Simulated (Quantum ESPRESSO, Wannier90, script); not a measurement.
# TB2J couplings of FePt3 against self-consistent energies, part 2 of 2

How well do couplings taken about one state of FePt3 predict the energy of another order?

Quantum ESPRESSO, Wannier90 and TB2J; PBE, plane waves, collinear spins.

So far. Step 2 (Self-consistent run): The run ends ferromagnetic, in the typed pattern.

## 8. Order with parallel moments +

Level of this step: PBE plane-wave DFT, collinear spins, PseudoDojo norm-conserving scalar-relativistic potentials (Quantum ESPRESSO).

Each order is converged on its own, with no rigid moments, to test what the couplings predict.

order.in reads:

```
&control
  calculation = 'scf', prefix = 'w', outdir = './tmp', pseudo_dir = './pseudo'
/
&system
  ibrav = 0, nat = 4, ntyp = 2
  ecutwfc = 77
  occupations = 'smearing', smearing = 'fd', degauss = 0.003675
  nspin = 2
  starting_magnetization(1) = 0.262
/
&electrons
  conv_thr = 1e-07, mixing_beta = 0.25, mixing_mode = 'local-TF', electron_maxstep = 100
/
CELL_PARAMETERS angstrom
 3.86400000 0.00000000 0.00000000
 0.00000000 3.86400000 0.00000000
 0.00000000 0.00000000 3.86400000
ATOMIC_SPECIES
 Fe 1.0 Fe.upf
 Pt 1.0 Pt.upf
ATOMIC_POSITIONS crystal
 Fe 0.00000000 0.00000000 0.00000000
 Pt 0.00000000 0.50000000 0.50000000
 Pt 0.50000000 0.00000000 0.50000000
 Pt 0.50000000 0.50000000 0.00000000
K_POINTS automatic
 8 8 8 0 0 0
```

The run is started by

```console
$ OMP_NUM_THREADS=1 mpirun -n 4 pw.x -nk 4 -in order.in > order.out
```

Log:

```text
[excerpt: banner, timings and solver notes left out]
[banner, memory and clock lines left out]
     bravais-lattice index     =            0
     lattice parameter (alat)  =       7.3019  a.u.
     unit-cell volume          =     389.3211 (a.u.)^3
     number of atoms/cell      =            4
     number of atomic types    =            2
     number of electrons       =        70.00
[...]
xc contribution           =    -178.39349168 Ry
     ewald contribution        =    -770.10353804 Ry
     total magnetization       =     4.30 Bohr mag/cell
     absolute magnetization    =     4.49 Bohr mag/cell
     convergence has been achieved in  14 iterations
     XML data file, charge density, pseudopotentials, collected wavefunctions
                                        0.00s GPU  (     742 calls)
                                        0.00s GPU  (     742 calls)
[key lines of the parts left out:]
!    total energy              =   -1034.28993533 Ry
the Fermi energy is    22.5020 ev
```

Run time: 66 s. Hardware: 4 MPI ranks of Arm Neoverse V2, shared host; 4.4 min of CPU time.

The typed signs were kept, and the largest moment is 3.31 μB.

## 9. Order antiferro q=(1/2,1/2,1/2) +−

The next order is run with the same settings on a mesh of roughly like spacing.

order.in reads:

```
&control
  calculation = 'scf', prefix = 'w', outdir = './tmp', pseudo_dir = './pseudo'
/
&system
  ibrav = 0, nat = 8, ntyp = 3
  ecutwfc = 77
  occupations = 'smearing', smearing = 'fd', degauss = 0.003675
  nspin = 2
  starting_magnetization(1) = 0.262
  starting_magnetization(2) = -0.262
/
&electrons
  conv_thr = 1e-07, mixing_beta = 0.25, mixing_mode = 'local-TF', electron_maxstep = 100
/
CELL_PARAMETERS angstrom
 7.72800000 0.00000000 0.00000000
 3.86400000 3.86400000 0.00000000
 3.86400000 0.00000000 3.86400000
ATOMIC_SPECIES
 Fe1 1.0 Fe.upf
 Fe2 1.0 Fe.upf
 Pt 1.0 Pt.upf
ATOMIC_POSITIONS crystal
 Fe1 0.00000000 0.00000000 0.00000000
 Fe2 0.50000000 0.00000000 0.00000000
 Pt 0.50000000 0.50000000 0.50000000
 Pt 0.00000000 0.50000000 0.50000000
 Pt 0.00000000 0.00000000 0.50000000
 Pt 0.50000000 0.00000000 0.50000000
 Pt 0.00000000 0.50000000 0.00000000
 Pt 0.50000000 0.50000000 0.00000000
K_POINTS automatic
 8 8 8 0 0 0
```

Log:

```text
[excerpt: banner, timings and solver notes left out]
[banner, memory and clock lines left out]
     bravais-lattice index     =            0
     lattice parameter (alat)  =      14.6038  a.u.
     unit-cell volume          =     778.6422 (a.u.)^3
     number of atoms/cell      =            8
     number of atomic types    =            3
     number of electrons       =       140.00
[...]
xc contribution           =    -356.77425933 Ry
     ewald contribution        =   -1540.20707607 Ry
     total magnetization       =     0.00 Bohr mag/cell
     absolute magnetization    =     7.45 Bohr mag/cell
     convergence has been achieved in  10 iterations
     XML data file, charge density, pseudopotentials, collected wavefunctions
                                        0.00s GPU  (     544 calls)
                                        0.00s GPU  (     544 calls)
[key lines of the parts left out:]
!    total energy              =   -2068.57985601 Ry
the Fermi energy is    22.4050 ev
```

Run time: 4.8 min. Hardware: 4 MPI ranks; 19 min of CPU time.

The typed signs were kept, and the largest moment is 3.40 μB.

## 10. Order antiferro q=(0,1/2,1/2) +−

The next order is run with the same settings on a mesh of roughly like spacing.

This run holds the same structure in another cell (a 7.728 → 3.864 Å, b 5.465 → 7.728 Å, α 60.0 → 45.0°, β 45.0 → 90.0°, γ 45.0 → 90.0°).

order.in reads:

```
&control
  calculation = 'scf', prefix = 'w', outdir = './tmp', pseudo_dir = './pseudo'
/
&system
  ibrav = 0, nat = 8, ntyp = 3
  ecutwfc = 77
  occupations = 'smearing', smearing = 'fd', degauss = 0.003675
  nspin = 2
  starting_magnetization(1) = 0.262
  starting_magnetization(2) = -0.262
/
&electrons
  conv_thr = 1e-07, mixing_beta = 0.25, mixing_mode = 'local-TF', electron_maxstep = 100
/
CELL_PARAMETERS angstrom
 3.86400000 0.00000000 0.00000000
 0.00000000 7.72800000 0.00000000
 0.00000000 3.86400000 3.86400000
ATOMIC_SPECIES
 Fe1 1.0 Fe.upf
 Fe2 1.0 Fe.upf
 Pt 1.0 Pt.upf
ATOMIC_POSITIONS crystal
 Fe1 0.00000000 0.00000000 0.00000000
 Fe2 0.00000000 0.50000000 0.00000000
 Pt 0.00000000 0.00000000 0.50000000
 Pt 0.00000000 0.50000000 0.50000000
 Pt 0.50000000 0.75000000 0.50000000
 Pt 0.50000000 0.25000000 0.50000000
 Pt 0.50000000 0.25000000 0.00000000
 Pt 0.50000000 0.75000000 0.00000000
K_POINTS automatic
 8 8 8 0 0 0
```

Log:

```text
[excerpt: banner, timings and solver notes left out]
[banner, memory and clock lines left out]
     bravais-lattice index     =            0
     lattice parameter (alat)  =       7.3019  a.u.
     unit-cell volume          =     778.6422 (a.u.)^3
     number of atoms/cell      =            8
     number of atomic types    =            3
     number of electrons       =       140.00
[...]
xc contribution           =    -356.74234558 Ry
     ewald contribution        =   -1540.20707607 Ry
     total magnetization       =     0.00 Bohr mag/cell
     absolute magnetization    =     7.24 Bohr mag/cell
     convergence has been achieved in  12 iterations
     XML data file, charge density, pseudopotentials, collected wavefunctions
                                        0.00s GPU  (    1558 calls)
                                        0.00s GPU  (    1558 calls)
[key lines of the parts left out:]
!    total energy              =   -2068.59367857 Ry
the Fermi energy is    22.4164 ev
```

Run time: 12 min. Hardware: 4 MPI ranks; 47 min of CPU time.

The typed signs were kept, and the largest moment is 3.33 μB.

## 11. The test

With E = −Σ J e·e over ordered pairs, the couplings give each order's energy by summing J times the product of the signs. Wavevectors q are fractions of the reciprocal vectors of the primitive cell. Both columns are counted from the first order, in meV a magnetic atom.

```csv
order,largest moment (μB),self-consistent,from the couplings
ferro +,3.31,0.0,0.0
"antiferro q=(1/2,1/2,1/2) +−",3.40,0.1,9.3
"antiferro q=(0,1/2,1/2) +−",3.33,-93.9,-67.3
```

## 12. Results

| Item | Value |
| --- | --- |
| energy of antiferro q=(1/2,1/2,1/2) +− above the first order | 0.1 meV self-consistent, 9.3 meV from the couplings |
| energy of antiferro q=(0,1/2,1/2) +− above the first order | -93.9 meV self-consistent, -67.3 meV from the couplings |

What this shows: For antiferro q=(1/2,1/2,1/2) +− the couplings predict 9.3 meV and the self-consistent runs give 0.1 meV, a ratio of 93.26. For antiferro q=(0,1/2,1/2) +− the couplings predict -67.3 meV and the self-consistent runs give -93.9 meV, a ratio of 0.72. Of the orders run, antiferro q=(0,1/2,1/2) +− lies lowest. The couplings were taken on one mesh alone. The couplings reach to 7.7 Å, describe small rotations about one state, and rest on the on-site splitting alone; TB2J also has known faults with misplaced Wannier centres. Other orders than these were not tried.

[Logs and program files are shortened in this print: banners, set-up blocks, solver, clock and traceback lines can be left out without a mark of their own.]

[Logs are printed without paths, hosts, clocks, repeated set-up lines and the standing remarks that a program may print on its own settings, such as how far it seeks lower states.]

[Hosts, paths, dates, database ids (printed as entryN), source tags and the programs' standing remarks are cut or masked in the printed files.]

[Where a cell is said to come from a database of computed structures, the database is the Materials Project.]

[Lattice constants of own cells that a recipe calls measured were typed without a cited source.]

[This study's Quantum ESPRESSO runs used version 7.5.]
